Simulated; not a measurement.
## The valence band of ZnCu2SnSe4 as photoemission sees it

What would valence photoemission of ZnCu2SnSe4 look like, and what sets its shape?

Calculated with an electronic-structure code; DFT, PBE, plane-wave PAW, default files, scalar-relativistic, in the first sound run; inputs show where later runs differ.

### Step 1. The structure

Symmetry: I-4, No. 82, tetragonal system. Conventional cell: a = 5.771 Å, b = 5.771 Å, c = 11.480 Å, α = 90.00°, β = 90.00°, γ = 90.00°. Sn has 4 Se at 2.62 Å nearest. Nearest to Se lie 2 Cu at 2.44 Å and 1 Zn at 2.49 Å and 1 Sn at 2.62 Å. Nearest to Zn lie 4 Se at 2.49 Å. Cu has 4 Se at 2.44 Å nearest. Nearest to Cu lie 4 Se at 2.44 Å. Farther neighbours and most contacts between anions are not listed.

### Step 2. The base run

First the ground state, then the DOS by atom and shell, which the cross sections turn into spectra. The DOS is taken on a denser mesh than the density.

Contents of input.yaml:

```yaml
crystal:
  lattice:
    - [-2.885637, 2.885637, 5.739831]
    - [2.885637, -2.885637, 5.739831]
    - [2.885637, 2.885637, -5.739831]
  atoms:
    - { symbol: Sn, position: [0.5, 0.5, 0.0] }
    - { symbol: Se, position: [0.363466, 0.889713, 0.99322] }
    - { symbol: Se, position: [0.896493, 0.370246, 0.00678] }
    - { symbol: Se, position: [0.110287, 0.103507, 0.473753] }
    - { symbol: Se, position: [0.629754, 0.636534, 0.526247] }
    - { symbol: Zn, position: [0.75, 0.25, 0.5] }
    - { symbol: Cu, position: [0.0, 0.0, 0.0] }
    - { symbol: Cu, position: [0.25, 0.75, 0.5] }
kpoints:
  mp_grid: { grid: [8, 8, 8] }
  band_path:
    path:
      - [[0.0, 0.0, 0.0], [0.0, 0.0, 0.5], [0.25, 0.25, 0.25], [0.0, 0.5, 0.0], [0.0, 0.0, 0.0], [0.5, 0.5, -0.5], [0.313187, 0.686813, -0.313187]]
      - [[-0.313187, 0.313187, 0.313187], [0.0, 0.0, 0.0]]
      - [[0.0, 0.0, 0.5], [-0.126373, 0.126373, 0.5]]
      - [[0.5, 0.5, -0.126373], [0.5, 0.5, -0.5]]
    npoints: 10
scf:
  occupations: { method: fermi_dirac, width: 0.05 }
  n_extra_bands: 20
hamiltonian:
  xc: pbe
  pseudopotentials: { kind: paw }
output:
  forces: true
  stress: true
  dos:
    projected: true
    de: 0.05
    e_range: [-36, 12]
    nscf_kmesh: { grid: [14, 14, 14] }
  fatbands: true
```

The run is started by

```
> dft run input.yaml --threads 4 --pin off --max-ram 12288MiB --backend cpu --events-out ev --progress --plain --runs-dir out
```

Numbers of over 12 decimals in the logs are rounded to 6 here.

The program printed:

```text
scf.n_extra_bands = 20 over 64 filled bands (N_el = 128.0): the run solves 84 bands
Engine: dft, x86_64-unknown-linux-gnu
Pseudopotentials: kind: paw
Pseudopotential: Sn, paw, valence charge 14, recommended cutoff 420 eV (normal), Sn.paw
Pseudopotential: Se, paw, valence charge 16, recommended cutoff 420 eV (normal), Se.paw
Pseudopotential: Zn, paw, valence charge 12, recommended cutoff 420 eV (normal), Zn.paw
Pseudopotential: Cu, paw, valence charge 19, recommended cutoff 420 eV (normal), Cu.paw
Functional definition: PBE
  parameter kappa = 0.804
  parameter beta = 0.066725
  exchange = pbe_x(kappa = kappa, mu = beta*pi^2/3)
  correlation = pbe_c(beta = beta)
Crystal: 8 atoms, lattice volume = 191.180 Å³
Basis set: ecut = 420 eV, 3739 PW (Γ), exchange–correlation on 96×96×96 points (8 copies of the dense FFT grid, shifted against one another)
Bands: 84, of which v1, the nominal top of the filled ones, is band 64 counted from 1 (63 counted from 0)
Symmetry: 4 space group operations
Space group: I-4 (ITA 82), of the structure as read, at distance tolerance 5.8e-5 Å
k-points: 78 of 512 (time reversal used)
Non-local potential: Sn, projectors of the file, l = 0: 2, l = 1: 2, l = 2: 2, l = 3: 2
Non-local potential: Se, projectors of the file, l = 0: 2, l = 1: 2, l = 2: 3, l = 3: 1
Non-local potential: Zn, projectors of the file, l = 0: 2, l = 1: 2, l = 2: 3, l = 3: 1
Non-local potential: Cu, projectors of the file, l = 0: 3, l = 1: 2, l = 2: 3, l = 3: 1
PAW form: soft (Blöchl's): semilocal exchange-correlation on the pseudo side does not see the compensation charge
PAW one-centre angular grid: Sn, 590 points (default); XC on 64 Gauss nodes
PAW one-centre angular grid: Se, 590 points (default); XC on 64 Gauss nodes
PAW one-centre angular grid: Zn, 590 points (default); XC on 64 Gauss nodes
PAW one-centre angular grid: Cu, 590 points (default); XC on 64 Gauss nodes
Initial density: superposition of atomic densities (neutral atoms: chi_scale 0, normalization atom), corrected by the library's trained network
Initial wavefunctions: pseudopotential atomic-orbital guess
Functional: x = pbe(κ = 0.804, μ = 0.219515), c = pbe(β = 0.066725)
SCF iter   1: F=—  HF=-44473.043277 eV  |F-HF|=—  |Δ(HF+E_count)|=         —  Δρ=1.38e-3  dr2=3.20e-3  ethr=1.77e-3  ⟨swp⟩=5.8  Hψ=24828  notcnv=0  defer=461
preconditioner: auto → Resta (q_TF=auto, 2.552 Å⁻¹)  ε∞=4.0  [insulator: Δε(μ)=0.151 eV  Ē_g=13.188 eV  σ=0.050 eV  W_gap=0.64  n_scr=60 (ndim 8)  ℏωp=22.8 eV  f_vac=0.138  D(μ)=0.13/eV (n_scr^D=0)  ε∞_Penn≈4.0]
SCF iter   2: F=—  HF=-44473.043955 eV  |F-HF|=—  |Δ(HF+E_count)|=   6.78e-4  Δρ=1.63e-3  dr2=3.02e-3  ethr=2.50e-6  ⟨swp⟩=2.8  Hψ=12667  notcnv=0  defer=813
SCF iter   3: F=—  HF=-44473.043468 eV  |F-HF|=—  |Δ(HF+E_count)|=   4.87e-4  Δρ=5.83e-4  dr2=5.67e-4  ethr=2.36e-6  ⟨swp⟩=2.0  Hψ=10379  notcnv=0  defer=813
SCF iter   4: F=—  HF=-44473.043482 eV  |F-HF|=—  |Δ(HF+E_count)|=   1.46e-5  Δρ=1.87e-4  dr2=5.28e-5  ethr=4.43e-7  ⟨swp⟩=2.0  Hψ=7500  notcnv=0  defer=813
SCF iter   5: F=—  HF=-44473.043476 eV  |F-HF|=—  |Δ(HF+E_count)|=   6.16e-6  Δρ=1.43e-4  dr2=3.11e-5  ethr=4.13e-8  ⟨swp⟩=2.0  Hψ=10458  notcnv=0  defer=813
SCF iter   6: F=—  HF=-44473.043476 eV  |F-HF|=—  |Δ(HF+E_count)|=   1.11e-7  Δρ=6.66e-5  dr2=7.95e-6  ethr=2.43e-8  ⟨swp⟩=2.0  Hψ=10301  notcnv=0  defer=813
SCF iter   7: F=—  HF=-44473.043478 eV  |F-HF|=—  |Δ(HF+E_count)|=   1.50e-6  Δρ=2.70e-5  dr2=2.01e-6  ethr=6.21e-9  ⟨swp⟩=2.0  Hψ=7531  notcnv=0  defer=813
SCF iter   8: F=—  HF=-44473.043479 eV  |F-HF|=—  |Δ(HF+E_count)|=   1.45e-6  Δρ=9.21e-6  dr2=2.91e-7  ethr=1.57e-9  ⟨swp⟩=2.0  Hψ=7879  notcnv=0  defer=813
SCF iter   9: F=-44473.043480 eV  HF=-44473.043480 eV  |F-HF|=1.01e-8  |Δ(HF+E_count)|=   3.47e-7  Δρ=4.72e-6  dr2=4.16e-8  ethr=7.81e-11  ⟨swp⟩=11.0  Hψ=33611  notcnv=0
SCF 1 converged in 9 iterations: F = -44473.043480 eV  dr2 = 4.16e-8
  greatest PAW one-centre occupation: 1.000 electrons in one spin orbital (limit 2), on the Cu atom at site 7 (counted from 0), in its partial waves of l = 0
NSCF: frozen V_eff on 94 k-points
NSCF: frozen V_eff on 376 k-points
SCF converged after 9 iterations
Free energy (F): -44473.043480 eV
Harris-Foulkes:  -44473.043480 eV  (|F-HF|=1.01e-8)
Internal energy: -44473.041880 eV  (E = F + TS)
E sigma→0 (E₀):  -44473.042680 eV
Entropy (-TS):   -0.001600 eV (-0.200 meV/atom)
Fermi energy:    8.261598 eV
--- Per-component energies (eV) ---
  E_band       = -2669.584788
  E_kinetic    = 1389.716210
  E_local      = -24467.082818  (includes V_loc(G=0)·N_el)
  E_nonlocal   = -1001.715560
  E_hartree    = 11494.477468
  E_xc         = -1111.020863
  E_vxc        = -765.819433  (∫ρ·V_xc dr)
  E_paw        = -16953.927120  (= ΣΔE_a)
  E_vpaw       = -813.622504  (= ΣTr[D̂ρ^β])
  E_aug_tail   = -0.002091  (compensation charges beyond the density's cutoff)
  E_ewald      = -13823.487106
  E_smearing   = -0.001600  (= −TS)
  E_closure    = -0.000000  (closes the sum)
  Σ components = -44473.043480   (vs F -44473.043480, Δ=0.00e0)
--- Forces (eV/Å), atoms counted from 1 ---
  atom   1  Sn     0.00000000    -0.00000000     0.00000000
  atom   2  Se    -0.00440238    -0.10356343     0.03129239
  atom   3  Se     0.00440238     0.10356343     0.03129239
  atom   4  Se    -0.10356343     0.00440238    -0.03129239
  atom   5  Se     0.10356343    -0.00440238    -0.03129239
  atom   6  Zn    -0.00000000     0.00000000     0.00000000
  atom   7  Cu    -0.00000000    -0.00000000     0.00000000
  atom   8  Cu     0.00000000    -0.00000000     0.00000000
  max |Σ_I F_I| component: 3.12e-17 eV/Å
--- Stress (GPa, compression-positive) ---
        0.081215      -0.000000      -0.000000
        0.000000       0.081215      -0.000000
       -0.000000      -0.000000       0.205309
  P = ⅓ Tr σ = 0.1226 GPa (1.226 kbar)
--- Band table (eV; the first three rows and the last of 78) ---
  k-point 0: bands = [... 60 lower, 6.7035, 7.8817, 8.1404, 8.1404, 8.1896, 9.9252, 10.4324, 11.5605, ... 16 higher]
  k-point 1: bands = [... 60 lower, 6.8132, 7.2547, 7.9889, 8.1043, 8.7317, 10.2601, 10.7508, 11.4311, ... 16 higher]
  k-point 2: bands = [... 60 lower, 6.8352, 7.0473, 7.5764, 7.9963, 9.0422, 10.7438, 10.9426, 11.3084, ... 16 higher]
  k-point 77: bands = [... 60 lower, 7.0793, 7.0793, 7.3096, 7.3096, 9.0459, 9.9920, 9.9920, 10.2035, ... 16 higher]
```

Run time: 2.5 min. Hardware: 4 threads of Intel Xeon Platinum 8375C at 2.90GHz (Ice Lake), shared host; peak memory 3 GiB; 9.7 min of CPU time.

The column dr2 measures how far the density is from self-consistency, as an energy; F and HF (Harris–Foulkes) agree once it is small.

This step gave:

| Property | Result |
| --- | --- |
| free energy | -44473.0435 eV |
| energy at zero smearing | -44473.0427 eV |
| smearing term TS | 0.001600 eV |
| Fermi energy | 8.262 eV |
| symmetry operations | 4 |
| pressure | 0.1226 GPa |
| zero of energy | Fermi level |
| share of occupied states in no projected shell | 0.0082 of the occupied states in the window |
| DOS at the Fermi level | 0.0118 states/eV/cell |

The electronic bands at the labelled points (eV, zero at the Fermi level; # counts the bands kept):

```tsv
point	#24	#25	#26	#27	#28	#29	#30	#31
Γ	-1.58	-0.40	-0.14	-0.14	-0.10	1.64	2.15	3.28
halfway	-1.45	-1.24	-0.71	-0.29	0.76	2.46	2.66	3.02
X	-0.96	-0.84	-0.64	-0.49	0.04	1.67	2.46	3.54
halfway	-0.94	-0.86	-0.70	-0.61	0.22	1.89	2.41	3.24
P	-0.89	-0.88	-0.74	-0.74	0.38	2.21	2.36	2.90
halfway	-1.21	-1.08	-0.86	-0.78	0.74	2.32	2.78	3.18
N	-1.30	-1.23	-1.16	-0.65	1.15	2.65	2.77	3.66
halfway	-1.46	-1.16	-0.61	-0.33	0.81	2.42	2.48	2.91
Γ	-1.58	-0.40	-0.14	-0.14	-0.10	1.64	2.15	3.28
halfway	-1.53	-1.05	-0.51	-0.51	0.69	1.78	2.38	2.44
M	-1.21	-1.21	-0.97	-0.97	0.76	1.71	1.71	1.92
halfway	-1.37	-1.12	-0.98	-0.87	0.85	1.82	2.08	2.43
S	-1.45	-1.20	-0.80	-0.69	1.00	2.10	2.58	3.34
jump to S0	-1.45	-1.20	-0.80	-0.69	1.00	2.10	2.58	3.34
halfway	-1.40	-1.19	-0.66	-0.53	1.02	2.64	2.78	2.86
Γ	-1.58	-0.40	-0.14	-0.14	-0.10	1.64	2.15	3.28
jump to X	-0.96	-0.84	-0.64	-0.49	0.04	1.67	2.46	3.54
halfway	-0.96	-0.85	-0.69	-0.55	0.12	1.73	2.59	3.54
R	-0.97	-0.89	-0.80	-0.69	0.32	1.89	2.90	3.37
jump to G	-0.97	-0.89	-0.80	-0.69	0.32	1.89	2.90	3.37
halfway	-1.11	-1.06	-0.99	-0.96	0.83	2.10	2.28	2.69
M	-1.21	-1.21	-0.97	-0.97	0.76	1.71	1.71	1.92
```

Of the projections kept (Sn s, Sn p, Se s, Se p, Zn s, Zn d, Cu s, Cu d, not projected), the largest for each band there; the rest of the weight can lie on other orbitals:

```tsv
point	#24	#25	#26	#27	#28	#29	#30	#31
Γ	Cu d 0.82	Se p 0.26	Se p 0.57	Se p 0.57	Se p 0.57	Sn p 0.54	Se p 0.32	Sn p 0.58
X	Cu d 0.55	Cu d 0.51	Cu d 0.50	Se p 0.51	Se p 0.50	Zn s 0.32	Sn p 0.52	Sn p 0.27
P	Cu d 0.52	Cu d 0.51	Cu d 0.52	Cu d 0.49	Se p 0.59	Zn s 0.41	Sn p 0.52	Sn p 0.36
N	Cu d 0.61	Cu d 0.64	Cu d 0.62	Cu d 0.49	Se p 0.63	Sn p 0.52	Sn p 0.46	Se p 0.31
Γ	Cu d 0.82	Se p 0.26	Se p 0.57	Se p 0.57	Se p 0.57	Sn p 0.54	Se p 0.32	Sn p 0.58
M	Cu d 0.56	Cu d 0.56	Cu d 0.57	Cu d 0.57	Se p 0.58	Sn p 0.50	Sn p 0.50	Sn p 0.65
```

The DOS has structure finer than the step of the table below, so its rows give means over 1 eV, whole bins alone (the curve runs from -23.8 to 8.82 eV). Peaks (eV: height): total -22.3: 100, -7.2: 53.6, -3.5: 19.8, -2.0: 34.5; Se 4p -7.9: 4.47, -3.8: 7.17, -3.5: 11.9, -3.1: 10.5; Cu 3d -3.5: 6.99, -2.0: 32.6, -1.6: 11.2, -1.2: 7.66; Zn 3d -7.2: 50.4; Sn 5s -7.9: 6.06, -7.0: 0.733, 0.8: 0.990.

* holds the states left over by the projection beside any projected weight of its own, shared among the starred shells. The DOS by E, zero at the Fermi level; means over each step; 7 of 12 lines; values in states/eV/cell:

```tsv
E (eV)	total	Se 4p	Cu 3d	Zn 3d	Sn 5s	Sn 5p	Cu 4s
-23	0	0	0	0	0	0	0
-22	10.00	0.0204	9.6e-5	0	0	2.7e-4	4.6e-4
-21	0	0	0	0	0	0	0
-20	0	0	0	0	0	0	0
-19	0	0	0	0	0	0	0
-18	0	0	0	0	0	0	0
-17	0	0	0	0	0	0	0
-16	0	0	0	0	0	0	0
-15	0	0	0	0	0	0	0
-14	2.42	0.0294	0.0167	0.00920	0.199	0.0491	0.171
-13	5.58	0.0160	0.0670	0.0427	0.0332	0.333	0.159
-12	0	0	0	0	0	0	0
-11	0	0	0	0	0	0	0
-10	0	0	0	0	0	0	0
-9	0	0	0	0	0	0	0
-8	2.00	0.641	0.0186	0.298	0.877	0.00124	0.00889
-7	10.0	0.424	0.0179	9.26	0.151	0.0250	0.0294
-6	1.43	0.887	0.0412	0.00903	0.00141	0.0815	0.0441
-5	4.12	2.72	0.223	0.0610	0.00709	0.336	0.505
-4	7.92	5.27	1.45	0.0821	0.0177	0.684	0.201
-3	8.53	5.03	2.95	0.167	0.0141	0.132	0.0479
-2	11.0	0.807	9.71	0.0133	0.0815	0.142	0.0354
-1	8.12	2.72	4.77	0.0262	0.0394	0.148	0.0508
0	1.15	0.603	0.394	0.00583	0.0711	0.0138	0.0104
1	1.70	0.987	0.127	0.00419	0.418	0.0229	0.0286
2	2.54	0.463	0.0434	0.00180	0.0164	0.998	0.125
3	4.51	0.983	0.0572	0.00311	0.0210	1.71	0.286
4	3.64	0.709	0.0218	0.00188	0.00771	0.454	0.697
5	5.43	0.561	0.0235	0.00210	0.00968	0.245	0.612
6	5.19	0.294	0.0163	0.00138	0.00568	0.121	0.295
7	4.85	0.196	0.0119	0.00112	0.00539	0.108	0.195
8	4.36	0.144	0.00854	8.3e-4	0.00529	0.0783	0.146
```

Simulated valence spectra by photon energy, shown to 13 eV, since a deeper line would dwarf them at some energies; the 100 % can be that line's tail at the edge; this run's widths, added to any smearing of the DOS itself: Gaussian 0.2 eV, Lorentzian 0.1 eV plus 0.03 an eV of depth. The intensity by binding energy, zero at the Fermi level; values in % of the maximum within 13 eV:

```tsv
binding energy (eV)	21.2 eV	100 eV	150 eV	1486.7 eV	5950 eV
-1	0.688	0.469	0.469	0.692	0.606
0	3.58	1.88	1.90	2.81	2.38
1	40.6	27.8	27.9	35.8	28.2
2	35.9	93.1	92.5	76.4	28.1
3	90.3	26.7	27.4	54.3	51.8
4	68.9	9.33	9.94	35.6	44.9
5	38.9	3.60	4.00	20.6	30.1
6	8.93	3.06	3.34	7.38	8.93
7	19.2	71.4	78.0	78.8	31.4
8	11.6	7.12	7.71	17.9	35.4
9	0.903	1.08	1.15	2.03	2.80
10	0.417	0.524	0.533	1.33	2.36
11	0.261	0.393	0.376	1.56	3.74
12	-	0.535	0.484	3.42	10.2
```

Maxima picked by a test of local sharpness, so broad peaks and shoulders can be missing; peaks within 0.45 eV of a curve's cut are left out. Valence peaks, by row, the first 40 of 41 rows:

```tsv
photon energy (eV)	binding energy (eV)	height (% of the maximum within 13 eV)	main shell	its share (%)
21.2	7.85	15.39	Se 4p	90.96
21.2	7.15	23.96	Zn 3d	56.19
21.2	5.5	34.35	Se 4p	95.32
21.2	4.95	39.81	Se 4p	94.7
21.2	3.5	100	Se 4p	92.54
21.2	3.1	97.95	Se 4p	92.6
21.2	1.9	39.3	Cu 3d	58.91
21.2	1.4	42.99	Se 4p	72.33
21.2	1.15	43.9	Se 4p	79.07
21.2	0.7	42.84	Se 4p	86.46
100	22.3	22.85	Sn 4d	99.8
100	13.3	6.703	Se 4s	83
100	7.15	91.42	Zn 3d	99.16
100	3.45	25.53	Cu 3d	91.17
100	3.05	28.3	Cu 3d	88.42
100	1.95	100	Cu 3d	99.34
150	13.3	6.044	Se 4s	82.11
150	7.15	100	Zn 3d	99.18
150	3.45	26.28	Cu 3d	87.88
150	3.05	29.11	Cu 3d	85.26
150	1.95	99.34	Cu 3d	99.2
1487	22.3	194	Sn 4d	99.84
1487	13.3	57.42	Se 4s	92.71
1487	7.8	24.16	Zn 3d	39.02
1487	7.15	100	Zn 3d	92.53
1487	5.5	19.96	Se 4p	65.14
1487	4.95	21.08	Se 4p	71
1487	3.5	56.88	Se 4p	64.61
1487	3.1	58.42	Se 4p	61.65
1487	1.95	82.28	Cu 3d	89.83
5950	22.3	126.2	Sn 4d	99.36
5950	13.3	193.8	Se 4s	95.63
5950	7.85	47.1	Sn 5s	63.69
5950	7.1	37.08	Zn 3d	53.31
5950	5.5	31.83	Se 4p	52.93
5950	4.95	30.65	Se 4p	63.29
5950	3.5	57.97	Se 4p	82.13
5950	3.1	56.16	Se 4p	83.1
5950	1.9	30.74	Cu 3d	46.97
5950	1.5	33.34	Se 4p	44.64
```

The intensity has structure finer than the step of the table below, so its rows give means over 1 eV, whole bins alone (the curve runs from -23.8 to 1.43 eV). Peaks (eV: height): Se K-beta valence -3.6: 100.0; Se K-beta valence, E along x -3.6: 99.6; Se K-beta valence, E along y -3.6: 99.6; Se K-beta valence, E along z -3.6: 101; Se L3-N1 -13.4: 99.9.

Shapes are the site's partial DOS without matrix elements, which overweights lines from ligand s bands. Table of intensity by emission energy less the core level's binding energy, zero at the Fermi level; means over each step; values in % of the unpolarised maximum:

```tsv
emission energy less the core level's binding energy (eV)	Se K-beta valence	Se K-beta valence, E along x	Se K-beta valence, E along y	Se K-beta valence, E along z	Se L3-N1	Zn L-alpha	Cu L-alpha
-23	0.788	0.790	0.790	0.785	0.761	0.0865	0.0527
-22	0.883	0.885	0.885	0.880	0.962	0.0987	0.0585
-21	0.926	0.927	0.927	0.923	1.06	0.114	0.0649
-20	0.997	0.999	0.999	0.995	1.33	0.132	0.0729
-19	1.11	1.12	1.12	1.11	1.82	0.156	0.0827
-18	1.28	1.28	1.28	1.27	2.68	0.187	0.0952
-17	1.49	1.49	1.49	1.48	4.37	0.230	0.112
-16	1.78	1.79	1.79	1.77	8.37	0.292	0.138
-15	2.20	2.21	2.21	2.17	21.5	0.398	0.193
-14	2.76	2.79	2.79	2.72	67.2	0.676	0.426
-13	3.35	3.37	3.37	3.31	80.2	0.952	0.588
-12	4.11	4.12	4.12	4.09	26.3	0.985	0.321
-11	5.43	5.44	5.44	5.43	9.72	1.47	0.321
-10	7.81	7.80	7.80	7.82	5.13	2.66	0.393
-9	12.4	12.4	12.4	12.4	3.76	6.53	0.534
-8	20.1	20.2	20.2	20.1	4.60	29.7	0.857
-7	29.3	29.6	29.6	28.7	3.86	77.0	1.26
-6	46.1	46.5	46.5	45.5	2.70	17.5	2.30
-5	72.3	72.2	72.2	72.4	3.00	5.54	5.83
-4	95.1	94.7	94.7	95.9	3.03	3.44	18.9
-3	90.3	90.1	90.1	90.6	2.51	2.98	35.8
-2	65.5	65.4	65.4	65.8	3.25	1.37	79.9
-1	51.5	51.4	51.4	51.9	3.41	0.952	52.1
0	32.9	32.7	32.7	33.3	1.33	0.576	12.7
```

Sums over each group's atoms; left-over states aren't shared out by site. Site centres, by row:

```tsv
group	element	shell	occupied states	centre of occupied part (eV)	centre up to the window's top (eV)
Sn1	Sn	5s	1.423	-8.083	-5.462
Sn1	Sn	5p	1.942	-5.657	0.2701
Sn1	Sn	4d	9.995	-22.23	-22.22
Se2	Se	4s	7.338	-12.64	-11.43
Se2	Se	4p	19	-3.596	-2.261
Zn6	Zn	4s	0.8197	-6.517	-0.7573
Zn6	Zn	3d	9.979	-7.044	-7.026
Cu7	Cu	4s	0.6272	-6.881	0.8055
Cu7	Cu	3d	9.81	-2.114	-2.035
Cu8	Cu	4s	0.6269	-6.88	0.8778
Cu8	Cu	3d	9.813	-2.082	-2.004
```

Table of broadened DOS, unweighted empty DOS by E, zero at the Fermi level; read off at these points:

E (eV), broadened DOS, unweighted empty DOS (states/eV/cell) and a bar:
```
    -0.93       0.00 
    -0.72       0.00 
    -0.42       0.00 
    -0.23       0.02 
    -0.03       0.13 #
     0.07       0.27 #
     0.28       0.81 ####
     0.57       2.18 ###########
     0.78       2.63 #############
     1.07       1.51 #######
     1.27       0.56 ###
     1.57       0.33 ##
     1.77       1.02 #####
     2.08       3.11 ###############
     2.27       4.44 ######################
     2.48       5.22 #########################
     2.58       5.35 ##########################
     2.77       4.99 ########################
     2.98       4.31 #####################
     3.27       3.85 ###################
     3.48       3.66 ##################
     3.77       2.95 ##############
     3.98       3.13 ###############
     4.28       4.51 ######################
     4.47       4.90 ########################
     4.78       4.86 ########################
     4.97       4.96 ########################
     5.17       5.56 ###########################
     5.47       6.16 ##############################
     5.67       5.57 ###########################
     5.97       4.58 ######################
     6.17       4.97 ########################
     6.47       5.46 ###########################
     6.67       5.01 ########################
     6.97       4.51 ######################
     7.17       4.74 #######################
     7.47       5.27 ##########################
     7.67       5.08 #########################
     7.97       4.18 ####################
     8.18       3.90 ###################
```

Recipe: projected DOS times atomic cross section and asymmetry factor (linear light, 10° from the polarisation), occupied states only, Fermi edge at 300 K, a Lorentzian width of 0.1 eV growing by 0.03 eV per eV of binding energy, and a resolution of 0.2 eV. Curves are cut 10 eV under the photon energy, above any shell that the free atom's threshold puts out of reach, or at the lower edge of the window: 11.2 eV at 21.2 eV, 23.8 eV at 100 eV, 23.8 eV at 150 eV, 23.8 eV at 1486.7 eV and 23.8 eV at 5950 eV. A star in tables and legends marks shells that hold the states left over by the projection (0.8 % of the filled ones), a stand-in for orbitals that the files don't project on. Matrix elements of the solid and inelastic losses aren't modelled, nor non-dipole terms, which matter above 3 keV.

Share of each shell in the spectrum's area (%), by photon energy:

```tsv
shell	21.2 eV	100 eV	150 eV	1486.7 eV	5950 eV
Sn 5s	0.0	0.3	0.3	1.3	5.0
Sn 5p	2.2	0.1	0.1	1.0	2.2
Sn 4d	0.0	12.8	0.4	41.7	25.4
Se 4s	0.0	3.2	3.2	11.7	38.4
Se 4p	84.5	1.6	2.9	16.9	20.7
Zn 3d	3.1	27.9	33.8	10.9	2.2
Cu 4s	0.1	0.2	0.2	0.5	1.5
Cu 3d	10.0	53.8	59.1	15.4	3.0
```

Cross sections used, in Mb an electron:

```tsv
shell	21.2 eV	100 eV	150 eV	1486.7 eV	5950 eV
Sn 5s	0.0091	0.032	0.020	6.1e-4	4.4e-5
Sn 5p	0.64	0.012	0.0077	3.7e-4	1.7e-5
Sn 4d	-	0.20	0.036	0.0037	5.0e-5
Se 4s	-	0.065	0.040	0.0011	6.6e-5
Se 4p	2.0	0.027	0.021	6.9e-4	1.9e-5
Zn 3d	0.39	0.78	0.51	0.0011	5.4e-6
Cu 4s	0.027	0.018	0.011	2.8e-4	1.5e-5
Cu 3d	0.80	0.72	0.44	8.0e-4	3.7e-6
```

The DOS rests on a finite mesh, so a small value at the Fermi level is uncertain. At the Fermi level the DOS is 0.01 states/eV a cell, a small value.

[end of part 1 of 4]

[Logs are printed without paths, hosts, clocks, repeated set-up lines and the standing remarks that a program may print on its own settings, such as how far it seeks lower states.]

[Hosts, paths, dates, database ids (printed as entryN), source tags and the programs' standing remarks are cut or masked in the printed files.]

[Maps of the electrostatic potential energy from the program leave out the sawtooth potential of an applied field or a dipole correction, so their vacuum need not be flat; work functions include it.]

[Peak lists hold at most the 14 tallest peaks of each spectrum; further lines can be left out.]
